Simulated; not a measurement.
## Charge state 0 of Mg_i (void) in AlN (F-43m)

Aim: the structure, spin and electronic states of Mg_i (void) in AlN (F-43m) with charge 0. The model is a cell of 54 host atoms with 1 Mg put in.

Program: an electronic-structure code. Level of theory: plane-wave PAW DFT, r2SCAN; relaxation and single points of a defect supercell. Results are calculated unless marked as measured.

### Step 1. The starting structure

The cell holds 55 atoms: 27 Al, 27 N and 1 Mg. Cell: a = 9.269 Å, b = 9.269 Å, c = 9.269 Å, α = 60.0°, β = 60.0°, γ = 60.0°. It derives from AlN (space group F-43m). Nearest the centre at fractional (0.167, 0.833, 0.833): Mg55 at 0.00 Å, N18 at 1.89 Å, N36 at 1.89 Å, N14 at 1.89 Å, N6 at 1.89 Å, Al35 at 2.18 Å, Al31 at 2.18 Å, Al23 at 2.18 Å.

Structure file:

```xyz
55
Lattice="0.0000 6.5542 6.5542 6.5542 0.0000 6.5542 6.5542 6.5542 0.0000" Properties=species:S:1:pos:R:3 pbc="T T T"
Al    0.0000    0.0000    0.0000
N     1.0924    1.0924    1.0924
Al    2.1847    2.1847    0.0000
N     3.2771    3.2771    1.0924
Al    4.3695    4.3695    0.0000
N     5.4618    5.4618    1.0924
Al    2.1847    0.0000    2.1847
N     3.2771    1.0924    3.2771
Al    4.3695    2.1847    2.1847
N     5.4618    3.2771    3.2771
Al    6.5542    4.3695    2.1847
N     7.6466    5.4618    3.2771
Al    4.3695    0.0000    4.3695
N     5.4618    1.0924    5.4618
Al    6.5542    2.1847    4.3695
N     7.6466    3.2771    5.4618
Al    8.7389    4.3695    4.3695
N     9.8313    5.4618    5.4618
Al    0.0000    2.1847    2.1847
N     1.0924    3.2771    3.2771
Al    2.1847    4.3695    2.1847
N     3.2771    5.4618    3.2771
Al    4.3695    6.5542    2.1847
N     5.4618    7.6466    3.2771
Al    2.1847    2.1847    4.3695
N     3.2771    3.2771    5.4618
Al    4.3695    4.3695    4.3695
N     5.4618    5.4618    5.4618
Al    6.5542    6.5542    4.3695
N     7.6466    7.6466    5.4618
Al    4.3695    2.1847    6.5542
N     5.4618    3.2771    7.6466
Al    6.5542    4.3695    6.5542
N     7.6466    5.4618    7.6466
Al    8.7389    6.5542    6.5542
N     9.8313    7.6466    7.6466
Al    0.0000    4.3695    4.3695
N     1.0924    5.4618    5.4618
Al    2.1847    6.5542    4.3695
N     3.2771    7.6466    5.4618
Al    4.3695    8.7389    4.3695
N     5.4618    9.8313    5.4618
Al    2.1847    4.3695    6.5542
N     3.2771    5.4618    7.6466
Al    4.3695    6.5542    6.5542
N     5.4618    7.6466    7.6466
Al    6.5542    8.7389    6.5542
N     7.6466    9.8313    7.6466
Al    4.3695    4.3695    8.7389
N     5.4618    5.4618    9.8313
Al    6.5542    6.5542    8.7389
N     7.6466    7.6466    9.8313
Al    8.7389    8.7389    8.7389
N     9.8313    9.8313    9.8313
Mg   10.9236    6.5542    6.5542
```

The host's dielectric constants go in as inputs: 4.64 for the electrons alone, 8.51 with the ions, computed on the host (DFPT, PBEsol, on the r2SCAN cell), and a cell off the functional's own equilibrium shifts the ionic part.

The cell's shortest repeat is 9.3 Å.

The total moment is held at 2 μB.

### Step 2. Geometry, r2SCAN

Random displacements of about 0.05 Å break the site symmetry at the start, so that the relaxation can reach a distorted minimum if there is one. Forces are taken at one point at (¼, ¼, ¼). The moment is locked at 2 μB to get this spin state; other moments, where tried, are runs of their own.

The input, q0_M2.relax/input.yaml:

```yaml
crystal:
  lattice:
    - [0.0, 2.18472995, 2.18472995]
    - [2.18472995, 0.0, 2.18472995]
    - [2.18472995, 2.18472995, 0.0]
  atoms:
    - { symbol: Al, position: [0.0, 0.0, 0.0] }
    - { symbol: "N", position: [0.25, 0.25, 0.25] }
  supercell: [3, 3, 3]
  defects:
    - { interstitial: { symbol: Mg, position: [0.166667, 0.833333, 0.833333] } }
basis:
  ecutwfc: 500
  xc_grid: 2
hamiltonian:
  xc: r2scan
  pseudopotentials: { kind: paw, paw: { folder: soft_1 } }
kpoints:
  mp_grid: { grid: [1, 1, 1], shift: [0.25, 0.25, 0.25] }
magnetization:
  spin_polarized: true
  initial_magnetization: 2
  spin_locking: { lock_magnetization: hard }
scf:
  occupations: { method: fixed }
  max_iter: 60
output:
  forces: true
  charged_corrections: { epsilon: 4.64, static_epsilon: 8.51 }
relax:
  f_tol: 0.02
  max_steps: 80
  random_displacement: { amplitude: 0.05, seed: 1288 }
checkpoint:
  write: "../q0_M2.relax.run"
  compress: false
  write_wavefunctions: true
  write_every: 100000
```

Launch:

```bash
$ dft run input.yaml --threads 4 --pin off --max-ram 7536MiB --backend cpu --events-out ev --progress --plain --runs-dir out
```

Numbers of over 12 decimals in the logs are rounded to 6 here.

The program printed:

```text
[... repeated set-up lines and file paths are left out, and long positions are rounded to six places ...]
Warning: This run holds its total moment fixed (magnetization.spin_locking.lock_magnetization: hard) and mixes its density by anderson or broyden (scf.mixing.algorithm, typed or taken by auto). [...]
Engine: dft, aarch64-unknown-linux-gnu
Pseudopotentials: kind: paw
Pseudopotential: Al, paw, valence charge 3, recommended cutoff 500 eV (meta_gga), soft_1/Al.paw
Pseudopotential: N, paw, valence charge 5, recommended cutoff 500 eV (meta_gga), soft_1/N.paw
Pseudopotential: Mg, paw, valence charge 10, recommended cutoff 500 eV (meta_gga), soft_1/Mg.paw
Functional definition: r2SCAN
  parameter k0 = 0.174
  parameter k1 = 0.065
  parameter a1 = 4.9479
  exchange = r2scan_x(k0 = k0, k1 = k1, a1 = a1)
  correlation = r2scan_c
Crystal: 55 atoms, lattice volume = 563.102 Å³
Basis set: ecut = 500 eV, 14331 PW (Γ), exchange–correlation on 144×144×144 points (8 copies of the dense FFT grid, shifted against one another)
Bands: 169, of which v1, the nominal top of the filled ones, is band 113 counted from 1 (112 counted from 0)
Symmetry: 1 space group operations
k-points: 1
Non-local potential: Al, projectors of the file, l = 0: 2, l = 1: 2, l = 2: 1
Non-local potential: N, projectors of the file, l = 0: 2, l = 1: 2, l = 2: 1
Non-local potential: Mg, projectors of the file, l = 0: 3, l = 1: 2, l = 2: 1
PAW form: soft (Blöchl's): semilocal exchange-correlation on the pseudo side does not see the compensation charge
PAW frozen core: Al, regenerated for the run's functional (the file was generated under x = pbe(κ = 0.804, μ = 0.219515), c = pbe(β = 0.066725))
PAW frozen core: N, regenerated for the run's functional (the file was generated under x = pbe(κ = 0.804, μ = 0.219515), c = pbe(β = 0.066725))
PAW frozen core: Mg, regenerated for the run's functional (the file was generated under x = pbe(κ = 0.804, μ = 0.219515), c = pbe(β = 0.066725))
PAW one-centre angular grid: Al, 302 points (default); XC on 160 Gauss nodes
PAW one-centre angular grid: N, 302 points (default); XC on 160 Gauss nodes
PAW one-centre angular grid: Mg, 302 points (default); XC on 224 Gauss nodes
Initial density: superposition of atomic densities (chi_scale 0.1, normalization cell, long waves kept (reshape's long-wave potential 0.30 eV rms))
Starting moments: Σ|m| = 2 μB on 55 of 55 sites
Initial wavefunctions: pseudopotential atomic-orbital guess
Functional: x = r2scan, c = r2scan; τ floored in thin density (d = 2e-4 eV/Å³)
SCF iter   1: F=—  HF=-27007.635560 eV  |F-HF|=—  |Δ(HF+E_count)|=         —  Δρ=6.75e-2 (↑6.70e-2 ↓6.75e-2)  dr2=1.31e2  dr2_τ=3.68e0  dr2_m=2.05e-1  M=2.000 μB ∫|m|=2.009 μB  β_m=1.20  ethr=3.10e-3  ⟨swp⟩=5.0  Hψ=1154  notcnv=0  defer=106
preconditioner: auto → Resta (q_TF=auto, 2.343 Å⁻¹)  ε∞=3.3  [insulator: Δε(μ)=0.183 eV  Ē_g=15.307 eV  n_scr=112 (ndim 8)  ℏωp=23.1 eV  f_vac=0.000  ε∞_Penn≈3.3]
spin=Collinear: Resta preconditioning applied to the charge; magnetization (m = ρ↑ − ρ↓) channel mixes plain (no charge-response kernel on spin).
SCF iter   2: F=—  HF=-26983.170067 eV  |F-HF|=—  |Δ(HF+E_count)|=    2.45e1  Δρ=3.56e-2 (↑3.53e-2 ↓3.56e-2)  dr2=3.84e1  dr2_τ=2.68e-1  dr2_m=9.06e-3  M=2.000 μB ∫|m|=2.115 μB  β_m=1.20  ethr=3.10e-3  ⟨swp⟩=3.0  Hψ=585  notcnv=0  defer=108  κ⁻¹=1.0e0(r=1)
SCF iter   3: F=—  HF=-26977.997334 eV  |F-HF|=—  |Δ(HF+E_count)|=    5.17e0  Δρ=1.77e-2 (↑1.77e-2 ↓1.77e-2)  dr2=4.67e0  dr2_τ=5.59e-2  dr2_m=1.39e-2  M=2.000 μB ∫|m|=2.154 μB  β_m=1.20  ethr=3.10e-3  ⟨swp⟩=3.0  Hψ=526  notcnv=0  defer=108  κ⁻¹=7.2e-2(r=2)
SCF iter   4: F=—  HF=-26978.565191 eV  |F-HF|=—  |Δ(HF+E_count)|=   5.68e-1  Δρ=1.19e-2 (↑1.19e-2 ↓1.17e-2)  dr2=1.60e0  dr2_τ=2.28e-2  dr2_m=5.75e-3  M=2.000 μB ∫|m|=2.138 μB  β_m=1.20  ethr=2.07e-3  ⟨swp⟩=2.5  Hψ=385  notcnv=0  defer=107  κ⁻¹=8.7e-3(r=3)
SCF iter   5: F=—  HF=-26978.656194 eV  |F-HF|=—  |Δ(HF+E_count)|=   9.10e-2  Δρ=4.73e-3 (↑4.73e-3 ↓4.41e-3)  dr2=5.06e-1  dr2_τ=3.18e-3  dr2_m=3.92e-3  M=2.000 μB ∫|m|=2.162 μB  β_m=1.20  ethr=7.07e-4  ⟨swp⟩=3.0  Hψ=493  notcnv=0  defer=108  κ⁻¹=1.3e-3(r=4)
SCF iter   6: F=—  HF=-26978.654306 eV  |F-HF|=—  |Δ(HF+E_count)|=   1.89e-3  Δρ=2.58e-3 (↑2.29e-3 ↓2.58e-3)  dr2=1.76e-1  dr2_τ=8.90e-4  dr2_m=9.86e-4  M=2.000 μB ∫|m|=2.152 μB  β_m=1.20  ethr=2.24e-4  ⟨swp⟩=3.0  Hψ=467  notcnv=0  defer=108  κ⁻¹=6.4e-4(r=5)
SCF iter   7: F=—  HF=-26978.672726 eV  |F-HF|=—  |Δ(HF+E_count)|=   1.84e-2  Δρ=2.30e-3 (↑2.30e-3 ↓1.06e-3)  dr2=8.02e-2  dr2_τ=4.81e-4  dr2_m=1.06e-2  M=2.000 μB ∫|m|=2.146 μB  β_m=1.20  ethr=7.80e-5  ⟨swp⟩=3.0  Hψ=460  notcnv=0  defer=108  κ⁻¹=2.8e-4(r=6)
SCF iter   8: F=—  HF=-26978.702492 eV  |F-HF|=—  |Δ(HF+E_count)|=   2.98e-2  Δρ=1.92e-3 (↑1.92e-3 ↓6.25e-4)  dr2=7.35e-2  dr2_τ=2.26e-4  dr2_m=5.13e-3  M=2.000 μB ∫|m|=2.149 μB  β_m=1.20  ethr=3.55e-5  ⟨swp⟩=3.0  Hψ=435  notcnv=0  defer=108  κ⁻¹=7.4e-5(r=7)
SCF iter   9: F=—  HF=-26978.703029 eV  |F-HF|=—  |Δ(HF+E_count)|=   5.37e-4  Δρ=1.16e-3 (↑1.16e-3 ↓5.56e-4)  dr2=2.77e-2  dr2_τ=1.07e-4  dr2_m=1.60e-3  M=2.000 μB ∫|m|=2.147 μB  β_m=1.20  ethr=3.25e-5  ⟨swp⟩=3.0  Hψ=462  notcnv=0  defer=108  κ⁻¹=2.3e-5(r=8)
SCF iter  10: F=—  HF=-26978.703586 eV  |F-HF|=—  |Δ(HF+E_count)|=   5.57e-4  Δρ=4.68e-4 (↑4.68e-4 ↓3.59e-4)  dr2=4.08e-3  dr2_τ=3.06e-5  dr2_m=1.60e-4  M=2.000 μB ∫|m|=2.144 μB  β_m=1.20  ethr=1.23e-5  ⟨swp⟩=3.5  Hψ=530  notcnv=0  defer=108  κ⁻¹=9.9e-6(r=8)
SCF iter  11: F=—  HF=-26978.703562 eV  |F-HF|=—  |Δ(HF+E_count)|=   2.40e-5  Δρ=3.59e-4 (↑3.59e-4 ↓2.69e-4)  dr2=2.53e-3  dr2_τ=1.74e-5  dr2_m=7.11e-5  M=2.000 μB ∫|m|=2.143 μB  β_m=1.20  ethr=1.80e-6  ⟨swp⟩=2.5  Hψ=458  notcnv=0  defer=108  κ⁻¹=1.3e-4(r=8)
SCF iter  12: F=—  HF=-26978.703594 eV  |F-HF|=—  |Δ(HF+E_count)|=   3.21e-5  Δρ=1.62e-4 (↑1.62e-4 ↓1.24e-4)  dr2=4.20e-4  dr2_τ=3.50e-6  dr2_m=3.23e-5  M=2.000 μB ∫|m|=2.141 μB  β_m=1.20  ethr=1.12e-6  ⟨swp⟩=2.0  Hψ=509  notcnv=0  defer=108  κ⁻¹=5.9e-5(r=8)
SCF iter  13: F=—  HF=-26978.703756 eV  |F-HF|=—  |Δ(HF+E_count)|=   1.62e-4  Δρ=1.06e-4 (↑1.06e-4 ↓6.75e-5)  dr2=2.09e-4  dr2_τ=1.05e-6  dr2_m=1.04e-5  M=2.000 μB ∫|m|=2.141 μB  β_m=1.20  ethr=1.86e-7  ⟨swp⟩=2.0  Hψ=457  notcnv=0  defer=108  κ⁻¹=4.3e-5(r=8)
SCF iter  14: F=—  HF=-26978.703791 eV  |F-HF|=—  |Δ(HF+E_count)|=   3.45e-5  Δρ=4.30e-5 (↑4.30e-5 ↓3.85e-5)  dr2=3.58e-5  dr2_τ=2.75e-7  dr2_m=9.00e-7  M=2.000 μB ∫|m|=2.141 μB  β_m=1.20  ethr=9.27e-8  ⟨swp⟩=2.0  Hψ=461  notcnv=0  defer=108  κ⁻¹=2.2e-5(r=8)
[...]
relax step   6: F+E_penalty+E_count = -26982.96229606 eV  Δ(F+E_penalty+E_count) = -5.840e-3 eV  max|allowed force component| = 7.617e-2 eV/Å  Δτ_max = 0.0103 Å  (8 SCF iters, dr2 threshold 1.33e-6 eV, accepted)
relax step   7: F+E_penalty+E_count = -26982.96312248 eV  Δ(F+E_penalty+E_count) = -8.264e-4 eV  max|allowed force component| = 2.532e-2 eV/Å  Δτ_max = 0.0049 Å  (9 SCF iters, accepted)
SCF iter   1: F=—  HF=-26982.963476 eV  |F-HF|=—  |Δ(HF+E_count)|=         —  Δρ=6.81e-5 (↑6.81e-5 ↓6.00e-5)  dr2=8.03e-5  dr2_τ=4.70e-5  dr2_m=2.98e-6  M=2.000 μB ∫|m|=2.144 μB  β_m=1.20  ethr=3.77e-7  ⟨swp⟩=4.0  Hψ=660  notcnv=0  defer=108
SCF iter   2: F=—  HF=-26982.963247 eV  |F-HF|=—  |Δ(HF+E_count)|=   2.29e-4  Δρ=4.77e-5 (↑4.77e-5 ↓4.35e-5)  dr2=5.20e-5  dr2_τ=2.11e-7  dr2_m=1.46e-7  M=2.000 μB ∫|m|=2.144 μB  β_m=1.20  ethr=3.55e-8  ⟨swp⟩=2.5  Hψ=573  notcnv=0  defer=100  κ⁻¹=1.0e0(r=1)
SCF iter   3: F=—  HF=-26982.963241 eV  |F-HF|=—  |Δ(HF+E_count)|=   6.65e-6  Δρ=2.87e-5 (↑2.58e-5 ↓2.87e-5)  dr2=1.80e-5  dr2_τ=8.89e-8  dr2_m=4.62e-8  M=2.000 μB ∫|m|=2.144 μB  β_m=1.20  ethr=2.30e-8  ⟨swp⟩=2.5  Hψ=462  notcnv=0  defer=100  κ⁻¹=1.7e-1(r=2)
SCF iter   4: F=—  HF=-26982.963240 eV  |F-HF|=—  |Δ(HF+E_count)|=   7.73e-7  Δρ=9.98e-6 (↑9.98e-6 ↓9.54e-6)  dr2=2.15e-6  dr2_τ=1.63e-8  dr2_m=7.28e-8  M=2.000 μB ∫|m|=2.144 μB  β_m=1.20  ethr=7.95e-9  ⟨swp⟩=2.0  Hψ=452  notcnv=0  defer=100  κ⁻¹=1.7e-2(r=3)
SCF iter   5: F=—  HF=-26982.963240 eV  |F-HF|=—  |Δ(HF+E_count)|=   1.58e-7  Δρ=6.06e-6 (↑5.93e-6 ↓6.06e-6)  dr2=9.45e-7  dr2_τ=4.99e-9  dr2_m=1.08e-9  M=2.000 μB ∫|m|=2.144 μB  β_m=1.20  ethr=9.52e-10  ⟨swp⟩=2.0  Hψ=394  notcnv=0  defer=100  κ⁻¹=3.9e-3(r=4)
SCF iter   6: F=—  HF=-26982.963240 eV  |F-HF|=—  |Δ(HF+E_count)|=   4.65e-8  Δρ=2.26e-6 (↑2.26e-6 ↓2.23e-6)  dr2=8.91e-8  dr2_τ=6.56e-10  dr2_m=3.28e-9  M=2.000 μB ∫|m|=2.144 μB  β_m=1.20  ethr=4.42e-11  ⟨swp⟩=2.0  Hψ=1031  notcnv=0  κ⁻¹=5.6e-4(r=5)
SCF iter   7: F=—  HF=-26982.963240 eV  |F-HF|=—  |Δ(HF+E_count)|=   2.63e-8  Δρ=1.54e-6 (↑1.54e-6 ↓1.26e-6)  dr2=3.67e-8  dr2_τ=2.24e-10  dr2_m=6.66e-10  M=2.000 μB ∫|m|=2.144 μB  β_m=1.20  ethr=3.94e-11  ⟨swp⟩=3.0  Hψ=762  notcnv=0  κ⁻¹=2.2e-4(r=6)
SCF iter   8: F=-26982.963240 eV  HF=-26982.963240 eV  |F-HF|=7.71e-10  |Δ(HF+E_count)|=   8.53e-9  Δρ=5.69e-7 (↑5.27e-7 ↓5.69e-7)  dr2=4.81e-9  dr2_τ=4.65e-11  dr2_m=5.99e-11  M=2.000 μB ∫|m|=2.144 μB  ethr=1.62e-11  ⟨swp⟩=3.0  Hψ=785  notcnv=0
SCF 8 converged in 8 iterations: F = -26982.963240 eV  dr2 = 4.81e-9
relax step   8: F+E_penalty+E_count = -26982.96324003 eV  Δ(F+E_penalty+E_count) = -1.175e-4 eV  max|allowed force component| = 5.114e-3 eV/Å  Δτ_max = 0.0020 Å  (8 SCF iters, accepted)
NSCF: frozen V_eff on 1 k-points
the band table was solved once a step of the walk had ended and its energy, with any forces and stress, was formed, with the checks that follow a solve (1985 applications of the Hamiltonian). They found nothing against the state; [...]
iter 1 solved again at ethr=2.12e-12 eV; its pass at ethr=3.10e-3 eV (dr2=4.80e-9 eV) is discarded
SCF iter   1: F=—  HF=-26982.963240 eV  |F-HF|=—  |Δ(HF+E_count)|=         —  Δρ=5.68e-7 (↑5.27e-7 ↓5.68e-7)  dr2=4.79e-9  dr2_τ=4.64e-11  dr2_m=5.94e-11  M=2.000 μB ∫|m|=2.144 μB  β_m=1.20  ethr=2.12e-12  ⟨swp⟩=1.0  Hψ=944  notcnv=0
SCF iter   2: F=-26982.963240 eV  HF=-26982.963240 eV  |F-HF|=6.73e-10  |Δ(HF+E_count)|=  7.57e-10  Δρ=3.97e-7 (↑3.97e-7 ↓3.83e-7)  dr2=2.62e-9  dr2_τ=2.08e-11  dr2_m=3.33e-12  M=2.000 μB ∫|m|=2.144 μB  ethr=2.12e-12  ⟨swp⟩=2.0  Hψ=572  notcnv=0
SCF 9 converged in 2 iterations: F = -26982.963240 eV  dr2 = 2.62e-9
NSCF: frozen V_eff on 1 k-points
the band table was solved once a step of the walk had ended and its energy, with any forces and stress, was formed, with the checks that follow a solve (1294 applications of the Hamiltonian). They found nothing against the state; [...]
SCF converged after 2 iterations
Stability not checked: this state was not tested for a lower state beside it, because the mixer in use, unlike msr1, does not test its closes by its own steps (another_mixer; see scf.mixing.algorithm and scf.lower_state_search)
Magnetization: 2.0000 μB (114.0000 up, 112.0000 down)
Absolute magnetization: 2.1420 μB (∫|ρ↑−ρ↓|, with the PAW one-centre terms)
Spin contamination: 0.0092 ħ² per cell (⟨S²⟩ above its minimum at these occupations)
Per-site moments (μB) at R_I (Å): [(0.00979138, 0.751271), (0.00270946, 0.767214), (0.00217962, 0.776981), [... 52 left out ...]
Free energy (F): -26982.963240 eV
Harris-Foulkes:  -26982.963240 eV  (|F-HF|=6.73e-10)
Internal energy: -26982.963240 eV  (E = F + TS)
E sigma→0 (E₀):  -26982.963240 eV
Fermi energy:    11.272375 (↑ 11.272375, ↓ 6.915677) eV
--- Per-component energies (eV) ---
  E_band       = 39.321865
  E_kinetic    = 4362.210436
  E_local      = -7765.087406  (includes V_loc(G=0)·N_el)
  E_nonlocal   = 1373.885250
  E_hartree    = 2921.812928
  E_xc         = -2633.268593
  E_vxc        = -3230.619412  (∫ρ·V_xc dr)
  E_paw        = -16637.567227  (= ΣΔE_a)
  E_vpaw       = -717.259912  (= ΣTr[D̂ρ^β])
  E_aug_tail   = -0.000228  (compensation charges beyond the density's cutoff)
  E_vtau       = 172.567313  (kinetic-family band-sum trace: ∫τ·v_τ [+ j·A + Jᵃ·Aᵃ] dr)
  E_ewald      = -8602.501023
  E_core_change = -2.447376  (= ΣΔE_core)
  E_smearing   = -0.000000  (= −TS)
  E_closure    = 0.000000  (closes the sum)
  Σ components = -26982.963240   (vs F -26982.963240, Δ=0.00e0)
--- Forces (eV/Å), atoms counted from 1 ---
  atom   1  Al     0.00048384     0.00382470    -0.00086556
  atom   2  N     -0.00054126     0.00005064     0.00003863
  [... 2 atoms left out ...]
  atom   5  Al     0.00220031     0.00130604    -0.00224678
  atom   6  N      0.00012132    -0.00257566    -0.00103391
  [... 6 atoms left out ...]
  atom  13  Al    -0.00025449    -0.00045742    -0.00308274
  atom  14  N      0.00354137     0.00148298     0.00113128
  [... 3 atoms left out ...]
  atom  18  N     -0.00247482    -0.00111363     0.00277799
  [... 4 atoms left out ...]
  atom  23  Al     0.00207750     0.00145308     0.00350038
  [... 7 atoms left out ...]
  atom  31  Al     0.00350907     0.00361644     0.00006152
  [... 3 atoms left out ...]
  atom  35  Al     0.00140224     0.00147177    -0.00122483
  atom  36  N     -0.00386543    -0.00056198    -0.00206596
  [... 18 atoms left out ...]
  atom  55  Mg    -0.00111274     0.00343869     0.00406682
  max |Σ_I F_I| component: 2.64e-2 eV/Å
--- Band table (eV) ---
  k-point 0 ↑: bands = ["-68.6381", "-33.8175", "-33.7959", "-33.7721", [... 161 left out ...] "18.7896", "18.7957", "18.8697", "19.0470"]
  k-point 0 ↓: bands = ["-68.6211", "-33.8050", "-33.7717", "-33.7350", [... 161 left out ...] "18.9037", "18.9315", "19.0395", "19.1309"]
--- Relaxed structure (8 steps of the walk, 8 accepted, 0 SCFs on fresh bases) ---
  F+E_penalty+E_count = -26982.96324003 eV   max|allowed force component| = 5.114e-3 eV/Å
  atoms:
    - { symbol: Al, position: [-0.018269, 0.011094, 0.015013] }
    - { symbol: N, position: [0.083046, 0.085208, 0.084434] }
    [... 2 atoms left out ...]
    - { symbol: Al, position: [-0.017997, 0.011031, 0.659175] }
    - { symbol: N, position: [0.089362, 0.086104, 0.745641] }
    [... 6 atoms left out ...]
    - { symbol: Al, position: [-0.010920, 0.656649, 0.010082] }
    - { symbol: N, position: [0.083823, 0.751455, 0.089477] }
    [... 3 atoms left out ...]
    - { symbol: N, position: [0.084470, 0.752142, 0.742076] }
    [... 4 atoms left out ...]
    - { symbol: Al, position: [0.348442, 0.016078, 0.651597] }
    [... 7 atoms left out ...]
    - { symbol: Al, position: [0.343418, 0.649378, 0.014994] }
    [... 3 atoms left out ...]
    - { symbol: Al, position: [0.343352, 0.649647, 0.659219] }
    - { symbol: N, position: [0.418405, 0.757027, 0.745672] }
    [... 18 atoms left out ...]
    - { symbol: Mg, position: [0.164958, 0.832694, 0.835257] }
```

Run time: 2.4 min. Hardware: 4 threads of Arm Neoverse V2, shared host; peak memory 1.9 GiB.

The steps of the relaxation:

```
step  energy less that of the first step (eV)  largest force component (eV/Å)
   1                                   0.0000                          6.6551
   2                                  -3.0482                          3.1195
   3                                  -3.1981                          2.5734
   4                                  -4.2040                          0.7529
   5                                  -4.2527                          0.1457
   6                                  -4.2585                          0.0762
   7                                  -4.2593                          0.0253
   8                                  -4.2594                          0.0051
```

The atoms that moved most (Å, from the sites as typed, ahead of the random displacement, the mean shift of all atoms taken out):

```
atom      dx      dy      dz  length
Al23   0.001   0.001   0.203   0.203
 Al1   0.166  -0.021  -0.048   0.174
 Al5   0.018  -0.166  -0.047   0.174
Al31  -0.021   0.165  -0.048   0.173
Al35  -0.166   0.018  -0.047   0.173
Al13  -0.005  -0.005  -0.138   0.139
 N38   0.068  -0.022  -0.020   0.074
 N26  -0.022   0.067  -0.020   0.074
```

The largest force component ends at 0.0051 eV/Å, within the tolerance of 0.02 eV/Å. The energy fell by 4.26 eV, counted from the randomly displaced start.

Neighbours of Mg55 at the end:

| atom | distance (Å) |
| --- | --- |
| N6 | 1.919 |
| N36 | 1.919 |
| N14 | 1.925 |
| N18 | 1.925 |
| Al13 | 2.307 |
| Al1 | 2.348 |
| Al31 | 2.348 |
| Al5 | 2.353 |
| Al35 | 2.354 |
| Al23 | 2.405 |

[end of part 1 of 2]

[Logs are printed without paths, hosts, clocks, repeated set-up lines and the standing remarks that a program may print on its own settings, such as how far it seeks lower states.]

[Hosts, paths, dates, database ids (printed as entryN), source tags and the programs' standing remarks are cut or masked in the printed files.]

[A defect's name tells the site on which it was built; relaxed atoms can leave that site.]

[For some hosts the program warned that the k-mesh of the response run may be too coarse for force constants and the static dielectric constant; such warnings are not shown here.]
